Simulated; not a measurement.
# Starting-point dependence of the GW gap of CBrF3 (P2_1/c)

How much of the starting functional survives in the G0W0 gap of CBrF3 (P2_1/c)?

Calculated with an electronic-structure code; G0W0 on several functionals, plane waves, PAW.

### 1. The starting structure

It takes space group P2_1/c (No. 14, monoclinic). The conventional cell has a = 7.962 Å, b = 5.853 Å, c = 8.146 Å, α = 90.00°, β = 111.72°, γ = 90.00°. C has 3 F at 1.34 Å and 1 Br at 1.95 Å nearest. Br has 1 C at 1.95 Å nearest. Nearest to F lie 1 C at 1.34 Å. Nearest to F lie 1 C at 1.34 Å. Farther neighbours and most contacts between anions are not listed.

Geometry: measured cell, ions relaxed with PBE. The runs that relaxed it are not among those shown.

### 2. G0W0 on LDA

Now the one-shot GW correction: screening in the RPA, then the self-energy of the levels asked for. This step takes PAW set soft_1 files.

This step: G0W0 on LDA, plane waves, PAW; PAW set soft_1.

File input.yaml:

```yaml
crystal:
  lattice:
    - [7.9616, 0.0, 0.0]
    - [0.0, 5.8533, 0.0]
    - [-3.0148630402, 0.0, 7.5675568613]
  atoms:
    - { symbol: C, position: [0.8019228836, 0.1087765861, 0.6875466131] }
    - { symbol: C, position: [0.1980771164, 0.6087765861, 0.8124533869] }
    - { symbol: C, position: [0.1980771164, 0.8912234139, 0.3124533869] }
    - { symbol: C, position: [0.8019228836, 0.3912234139, 0.1875466131] }
    - { symbol: Br, position: [0.6476672577, 0.8868198133, 0.741661624] }
    - { symbol: Br, position: [0.3523327423, 0.3868198133, 0.758338376] }
    - { symbol: Br, position: [0.3523327423, 0.1131801867, 0.258338376] }
    - { symbol: Br, position: [0.6476672577, 0.6131801867, 0.241661624] }
    - { symbol: F, position: [0.9620068759, 0.121725103, 0.8217929354] }
    - { symbol: F, position: [0.0379931241, 0.621725103, 0.6782070646] }
    - { symbol: F, position: [0.0379931241, 0.878274897, 0.1782070646] }
    - { symbol: F, position: [0.9620068759, 0.378274897, 0.3217929354] }
    - { symbol: F, position: [0.7241975736, 0.3156138772, 0.6613413935] }
    - { symbol: F, position: [0.2758024264, 0.8156138772, 0.8386586065] }
    - { symbol: F, position: [0.2758024264, 0.6843861228, 0.3386586065] }
    - { symbol: F, position: [0.7241975736, 0.1843861228, 0.1613413935] }
    - { symbol: F, position: [0.8298667462, 0.0478050269, 0.5413839642] }
    - { symbol: F, position: [0.1701332538, 0.5478050269, 0.9586160358] }
    - { symbol: F, position: [0.1701332538, 0.9521949731, 0.4586160358] }
    - { symbol: F, position: [0.8298667462, 0.4521949731, 0.0413839642] }
kpoints:
  mp_grid: { grid: [2, 2, 2] }
hamiltonian:
  xc: lda
  pseudopotentials: { kind: paw, paw: { folder: soft_1 }, xc_functional: pbe }
scf:
  occupations: { method: fixed }
gw:
  n_empty_bands: 1052
  ecut_chi: 120.0
  qp_bands: [v4, c4]
  qp_kpoints: band_edges
  screening: { model: contour_deformation }
```

Started as:

```sh
> dft run input.yaml --threads 2 --pin off --max-ram 92160MiB --backend cuda --events-out ev --progress --plain --runs-dir out --devices 1 --max-vram 13GiB
```

Numbers of over 12 decimals in the logs are rounded to 6 here.

Output:

```text
GPUs: using 1 of 1 available (devices: 1).
Engine: dft, x86_64-unknown-linux-gnu
Pseudopotentials: kind: paw
Pseudopotential: C, paw, valence charge 4, recommended cutoff 420 eV (normal), soft_1/C.paw
Pseudopotential: Br, paw, valence charge 7, recommended cutoff 420 eV (normal), soft_1/Br.paw
Pseudopotential: F, paw, valence charge 7, recommended cutoff 420 eV (normal), soft_1/F.paw
Functional definition: SPW92
  exchange = slater_x
  correlation = pw_c
device memory: the entry about to start is reckoned to put 3.3 GiB on a device that reports 51.2 GiB free (of which the cap on the GPU budget leaves the run 13.0 GiB)
GPU FFT provider: cuFFT
GPU libraries: cuBLAS 13.8.2, cuFFT 12.4.0, cuSOLVER 12.3.4
Crystal: 20 atoms, lattice volume = 352.661 Å³
Basis set: ecut = 420 eV, 6897 PW (Γ)
Bands: 84, of which v1, the nominal top of the filled ones, is band 64 counted from 1 (63 counted from 0)
Symmetry: 4 space group operations
Space group: P21/c (ITA 14), of the structure as read, at distance tolerance 7.1e-5 Å
k-points: 8
Non-local potential: C, projectors of the file, l = 0: 2, l = 1: 2, l = 2: 1
Non-local potential: Br, projectors of the file, l = 0: 2, l = 1: 2, l = 2: 2
Non-local potential: F, projectors of the file, l = 0: 2, l = 1: 2, l = 2: 1
PAW form: soft (Blöchl's): semilocal exchange-correlation on the pseudo side does not see the compensation charge
PAW frozen core: C, regenerated for the run's functional, and the local potential with it (the file was generated under x = pbe(κ = 0.804, μ = 0.219515), c = pbe(β = 0.066725))
PAW frozen core: Br, regenerated for the run's functional, and the local potential with it (the file was generated under x = pbe(κ = 0.804, μ = 0.219515), c = pbe(β = 0.066725))
PAW frozen core: F, regenerated for the run's functional, and the local potential with it (the file was generated under x = pbe(κ = 0.804, μ = 0.219515), c = pbe(β = 0.066725))
PAW one-centre angular grid: C, 110 points (default); XC on 64 Gauss nodes
PAW one-centre angular grid: Br, 110 points (default); XC on 64 Gauss nodes
PAW one-centre angular grid: F, 110 points (default); XC on 64 Gauss nodes
Initial density: superposition of atomic densities (chi_scale 0.1, normalization cell, long waves kept (reshape's long-wave potential 0.82 eV rms))
Initial wavefunctions: pseudopotential atomic-orbital guess
GPU buffer pool allocated for 129600 grid points (all kernels)
GPU transforms: local potential and band sums: pruned to the plane-wave sphere, on 54×40×60
Functional: x = slater, c = lda
SCF iter   1: F=—  HF=-21270.393058 eV  |F-HF|=—  |Δ(HF+E_count)|=         —  Δρ=6.92e-2  dr2=1.54e1  ethr=3.10e-3  ⟨swp⟩=5.0  Hψ=2471  notcnv=0  defer=134
preconditioner: auto → Resta (q_TF=auto, 2.304 Å⁻¹)  ε∞=2.8  [insulator: Δε(μ)=5.489 eV  Ē_g=16.664 eV  n_scr=66 (ndim 8)  ℏωp=22.4 eV  f_vac=0.154  ε∞_Penn≈2.8]
SCF iter   2: F=—  HF=-21265.852581 eV  |F-HF|=—  |Δ(HF+E_count)|=    4.54e0  Δρ=3.27e-2  dr2=2.30e0  ethr=3.10e-3  ⟨swp⟩=3.0  Hψ=1204  notcnv=0  defer=136
SCF iter   3: F=—  HF=-21265.121591 eV  |F-HF|=—  |Δ(HF+E_count)|=   7.31e-1  Δρ=1.14e-2  dr2=3.88e-1  ethr=1.79e-3  ⟨swp⟩=2.4  Hψ=1141  notcnv=0  defer=134
SCF iter   4: F=—  HF=-21265.004848 eV  |F-HF|=—  |Δ(HF+E_count)|=   1.17e-1  Δρ=3.87e-3  dr2=5.11e-2  ethr=3.03e-4  ⟨swp⟩=2.0  Hψ=1016  notcnv=0  defer=144
SCF iter   5: F=—  HF=-21264.992602 eV  |F-HF|=—  |Δ(HF+E_count)|=   1.22e-2  Δρ=1.22e-3  dr2=5.50e-3  ethr=4.00e-5  ⟨swp⟩=2.0  Hψ=1153  notcnv=0  defer=144
SCF iter   6: F=—  HF=-21264.992341 eV  |F-HF|=—  |Δ(HF+E_count)|=   2.60e-4  Δρ=2.17e-4  dr2=1.98e-4  ethr=4.29e-6  ⟨swp⟩=2.0  Hψ=942  notcnv=0  defer=144
SCF iter   7: F=—  HF=-21264.992440 eV  |F-HF|=—  |Δ(HF+E_count)|=   9.87e-5  Δρ=8.51e-5  dr2=1.75e-5  ethr=1.54e-7  ⟨swp⟩=2.0  Hψ=960  notcnv=0  defer=144
SCF iter   8: F=—  HF=-21264.992443 eV  |F-HF|=—  |Δ(HF+E_count)|=   2.87e-6  Δρ=6.86e-5  dr2=9.84e-6  ethr=1.37e-8  ⟨swp⟩=2.9  Hψ=1265  notcnv=0  defer=128
SCF iter   9: F=—  HF=-21264.992441 eV  |F-HF|=—  |Δ(HF+E_count)|=   1.88e-6  Δρ=2.16e-5  dr2=1.10e-6  ethr=7.69e-9  ⟨swp⟩=2.1  Hψ=872  notcnv=0  defer=128
SCF iter  10: F=-21264.992441 eV  HF=-21264.992441 eV  |F-HF|=3.05e-8  |Δ(HF+E_count)|=   8.11e-8  Δρ=4.61e-6  dr2=6.61e-8  ethr=7.81e-11  ⟨swp⟩=13.6  Hψ=3823  notcnv=0
SCF 1 converged in 10 iterations: F = -21264.992441 eV  dr2 = 6.61e-8
  greatest PAW one-centre occupation: 0.930 electrons in one spin orbital (limit 2), on the F atom at site 15 (counted from 0), in its partial waves of l = 0
device memory: the entry about to start is reckoned to put 4.0 GiB (of the 4.1 GiB reckoned in all, the device holds 0.1 GiB already) on a device that reports 45.6 GiB free (of which the cap on the GPU budget leaves the run 12.9 GiB)
NSCF: frozen V_eff on 8 k-points
the band table was solved once the SCF had ended and its energy, with any forces and stress, was formed, with the checks that follow a solve (2708 applications of the Hamiltonian). They found nothing against the state; the energy, forces and stress were not computed again (output.eigenvalues in the input reference)
device memory: the entry about to start is reckoned to put 7.2 GiB on a device that reports 44.9 GiB free (of which the cap on the GPU budget leaves the run 13.0 GiB)
NSCF: frozen V_eff on 8 k-points
G₀W₀ screening: q 1/8
[... further progress lines ...]
device memory: the entry about to start is reckoned to put 1.4 GiB on a device that reports 47.2 GiB free (of which the cap on the GPU budget leaves the run 13.0 GiB)
NSCF: frozen V_eff on 1 k-points
device memory: the entry about to start is reckoned to put 1.4 GiB on a device that reports 46.6 GiB free (of which the cap on the GPU budget leaves the run 13.0 GiB)
NSCF: frozen V_eff on 1 k-points
SCF converged after 10 iterations
Free energy (F): -21264.992441 eV
Harris-Foulkes:  -21264.992441 eV  (|F-HF|=3.05e-8)
Internal energy: -21264.992441 eV  (E = F + TS)
E sigma→0 (E₀):  -21264.992441 eV
Fermi energy:    -0.216459 eV
--- Per-component energies (eV) ---
  E_band       = -1181.177895
  E_kinetic    = 3208.388143
  E_local      = -12184.260571  (includes V_loc(G=0)·N_el)
  E_nonlocal   = 1378.609291
  E_hartree    = 4584.385191
  E_xc         = -1849.332750
  E_vxc        = -1813.624590  (∫ρ·V_xc dr)
  E_paw        = -11574.158828  (= ΣΔE_a)
  E_vpaw       = -939.074508  (= ΣTr[D̂ρ^β])
  E_aug_tail   = 0.008461  (compensation charges beyond the density's cutoff)
  E_ewald      = -4831.067773
  E_core_change = 2.436395  (= ΣΔE_core)
  E_smearing   = -0.000000  (= −TS)
  E_closure    = -0.000000  (closes the sum)
  Σ components = -21264.992441   (vs F -21264.992441, Δ=0.00e0)
--- Band table (eV; the first three rows and the last of 8) ---
  k-point 0: bands = [... 60 lower, -0.4231, -0.3373, -0.2889, -0.2697, 4.5681, 4.8610, 5.0138, 5.1917, ... 16 higher]
  k-point 1: bands = [... 60 lower, -0.3956, -0.3956, -0.2822, -0.2822, 4.6850, 4.6850, 5.1708, 5.1708, ... 16 higher]
  k-point 2: bands = [... 60 lower, -0.5616, -0.5616, -0.2344, -0.2344, 4.9431, 4.9431, 5.1334, 5.1334, ... 16 higher]
  k-point 7: bands = [... 60 lower, -0.4985, -0.4985, -0.3334, -0.3334, 4.8511, 4.8511, 5.0279, 5.0279, ... 16 higher]
--- G₀W₀: contour deformation, 6 samples at zero and on the imaginary axis and 0 off it, 8 q-points, 1052 empty bands' worth ---
  eigenvalues of the whole cell's RPA ε∞ on this k-mesh (on a slab, of 1 + 4πα/V) = 1.9967, 2.1835, 2.2143; static W/v taken at q = 0 is 0.467114
  gw.qp_kpoints: band_edges: 8 of 8 stored k-points solved, in 1 pass; an edge of the gap read off the rows below is read off those points alone
    ik  band        ε_KS         Σx   Σc(E_QP)       V_xc       Z   E_QP_lin       E_QP  E_QP is
     0    61     -0.4231   -20.7350     2.1853   -16.5875  0.8200    -2.4291    -2.3853  root
     0    62     -0.3373   -20.4993     2.0764   -16.4813  0.8204    -2.3214    -2.2788  root
     0    63     -0.2889   -20.3819     2.0398   -16.4045  0.8212    -2.2684    -2.2265  root
     0    64     -0.2697   -20.7123     2.0897   -16.6828  0.8206    -2.2514    -2.2096  root
     0    65      4.5681   -10.0726    -3.5156   -15.6980  0.8321     6.7165     6.6780  root
     0    66      4.8610   -10.7034    -3.6096   -16.4938  0.8281     7.0864     7.0418  root
     0    67      5.0138   -10.3191    -3.5837   -15.9723  0.8368     7.1229     7.0833  root
     0    68      5.1917   -11.2839    -3.7370   -17.2596  0.8248     7.4836     7.4304  root
     1    61     -0.3956   -20.7863     2.1637   -16.6839  0.8196    -2.3771    -2.3343  root
     1    62     -0.3956   -20.7863     2.1637   -16.6839  0.8196    -2.3771    -2.3343  root
     1    63     -0.2822   -20.4998     2.0611   -16.4915  0.8210    -2.2716    -2.2294  root
     1    64     -0.2822   -20.4998     2.0611   -16.4915  0.8210    -2.2716    -2.2294  root
     1    65      4.6850   -10.2612    -3.5425   -15.9333  0.8309     6.8549     6.8146  root
     1    66      4.6850   -10.2612    -3.5425   -15.9333  0.8309     6.8549     6.8146  root
     1    67      5.1708   -11.2545    -3.7094   -17.1771  0.8268     7.4347     7.3840  root
     1    68      5.1708   -11.2545    -3.7094   -17.1771  0.8268     7.4347     7.3840  root
     2    61     -0.5616   -20.6101     2.2014   -16.4549  0.8185    -2.5609    -2.5154  root
     2    62     -0.5616   -20.6101     2.2014   -16.4549  0.8185    -2.5609    -2.5154  root
     2    63     -0.2344   -20.4574     2.0243   -16.4916  0.8214    -2.2175    -2.1759  root
     2    64     -0.2344   -20.4574     2.0243   -16.4916  0.8214    -2.2175    -2.1759  root
     2    65      4.9431   -10.8715    -3.6124   -16.6692  0.8275     7.1745     7.1284  root
     2    66      4.9431   -10.8715    -3.6124   -16.6692  0.8275     7.1745     7.1284  root
     2    67      5.1334   -11.2747    -3.6965   -17.2067  0.8246     7.4203     7.3689  root
     2    68      5.1334   -11.2747    -3.6965   -17.2067  0.8246     7.4203     7.3689  root
[...]
7    61     -0.4985   -20.4601     2.1442   -16.3586  0.8192    -2.5008    -2.4559  root
     7    62     -0.4985   -20.4601     2.1442   -16.3586  0.8192    -2.5008    -2.4559  root
     7    63     -0.3334   -20.3728     2.0646   -16.3602  0.8210    -2.3241    -2.2814  root
     7    64     -0.3334   -20.3728     2.0646   -16.3602  0.8210    -2.3241    -2.2814  root
     7    65      4.8511   -10.2895    -3.6001   -16.0324  0.8311     7.0366     6.9940  root
     7    66      4.8511   -10.2895    -3.6001   -16.0324  0.8311     7.0366     6.9940  root
     7    67      5.0279   -10.9374    -3.6653   -16.8061  0.8268     7.2793     7.2312  root
     7    68      5.0279   -10.9374    -3.6653   -16.8061  0.8268     7.2793     7.2312  root
```

The job ended after 48 s (1 × NVIDIA H100 80GB HBM3 (shared by 6 runs) with 2 threads of AMD EPYC 7R13 (Zen 3), shared host; peak memory 3.2 GiB; 69 s of CPU time).

Reading the cycles: dr2 is the Hartree energy of the density residual (eV), the measure of convergence; HF is the Harris–Foulkes estimate of the energy, which meets the free energy F at convergence.

Numbers from this step:

```
bands summed                                 : 1116
RPA ε∞ on this mesh (eigenvalues)            : 1.997, 2.183, 2.214
plane waves in the screening matrix          : 1037
q-points in the mesh                         : 8
G0W0 gap on the mesh                         : 8.831 eV
k of the valence top                         : -0.5, -0.5, 0
k of the conduction bottom                   : 0, 0, 0
starting gap on the mesh                     : 4.785 eV
Z at the valence top                         : 0.8212
Z at the conduction bottom                   : 0.8321
least direct G0W0 gap on the computed points : 8.888 eV
```

The gap on the mesh goes from 4.78 eV to 8.83 eV, a correction of +4.05 eV. Between the two edge states, bare exchange in place of the xc potential would open the gap by 9.61 eV, and correlation takes back 5.57 eV.

(Part 1 of 2 ends here.)

[Paths, hosts, dates, memory and timing lines, banners, echoed tables and standing remarks are left out of the program output.]

[Logs are printed without paths, hosts, clocks, repeated set-up lines and the standing remarks that a program may print on its own settings, such as how far it seeks lower states.]

[Runs of the session that timed out or met a known fault of the program may be left out.]

[Cells called generated may have been cut or substituted from an entry of the Crystallography Open Database or the Materials Project.]

[Hosts, paths, dates, database ids (printed as entryN), source tags and the programs' standing remarks are cut or masked in the printed files.]
